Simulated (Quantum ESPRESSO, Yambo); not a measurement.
Two runs on MgO (Periclase).

The database entry behind the starting cell differs from later determinations by our own check (about 0.1 % long), so it need not match the best structure at ambient conditions.

It takes space group Fm-3m (No. 225, cubic). Conventional cell: a = 4.217 Å, b = 4.217 Å, c = 4.217 Å, α = 90.00°, β = 90.00°, γ = 90.00°. Mg has 6 O at 2.11 Å nearest. O has 6 Mg at 2.11 Å nearest. Farther neighbours and most contacts between anions are not listed.

```xyz
2
Lattice="0.0000 2.1085 2.1085 2.1085 0.0000 2.1085 2.1085 2.1085 0.0000" Properties=species:S:1:pos:R:3 pbc="T T T"
Mg    0.0000    0.0000    0.0000
O     2.1085    2.1085    2.1085
```

The cell and positions come from the Crystallography Open Database and are kept as given unless a step says otherwise.

The first (Yambo, G0W0 on PBE, norm-conserving files, 4×4×4 mesh, 86 bands, screening to 210.9 eV, Godby-Needs plasmon pole) moved the gap on the mesh from 4.73 eV to 6.96 eV.

**Question.** What gap does the second give (Yambo, evGW0 on PBE, norm-conserving files, 4×4×4 mesh, 86 bands, screening to 210.9 eV, Godby-Needs plasmon pole, carried to self-consistency)?

7.24 eV, that is +0.28 eV from the first. Updating the levels in G widens the gap a little.

The 4×4×4 mesh is coarse for this cell, which bears on the long-range parts of exchange and screening.

Wall times in the study that this comes from, which may hold more runs than are used here (PBE, MgO, 2 atoms, cutoff 76 Ry), all on 4 MPI ranks of Arm Neoverse V1, shared host:

| program | run | k-mesh | bands | wall time |
| --- | --- | --- | --- | --- |
| Quantum ESPRESSO's pw.x | SCF | 8×8×8 | – | 2.2 s |
| Quantum ESPRESSO's pw.x | states at fixed density | 4×4×4 | 86 | 2 s |

Each time is that of one step. Some steps read the files of earlier runs, which need not all be listed here.

[Paths, hosts, dates, memory and timing lines, banners, echoed tables and standing remarks are left out of the program output.]

[Logs are printed without paths, hosts, clocks, repeated set-up lines and the standing remarks that a program may print on its own settings, such as how far it seeks lower states.]

[Runs of the session that timed out or met a known fault of the program may be left out.]

[Hosts, paths, dates, database ids (printed as entryN), source tags and the programs' standing remarks are cut or masked in the printed files.]

[This study's Quantum ESPRESSO runs used version 7.5.]
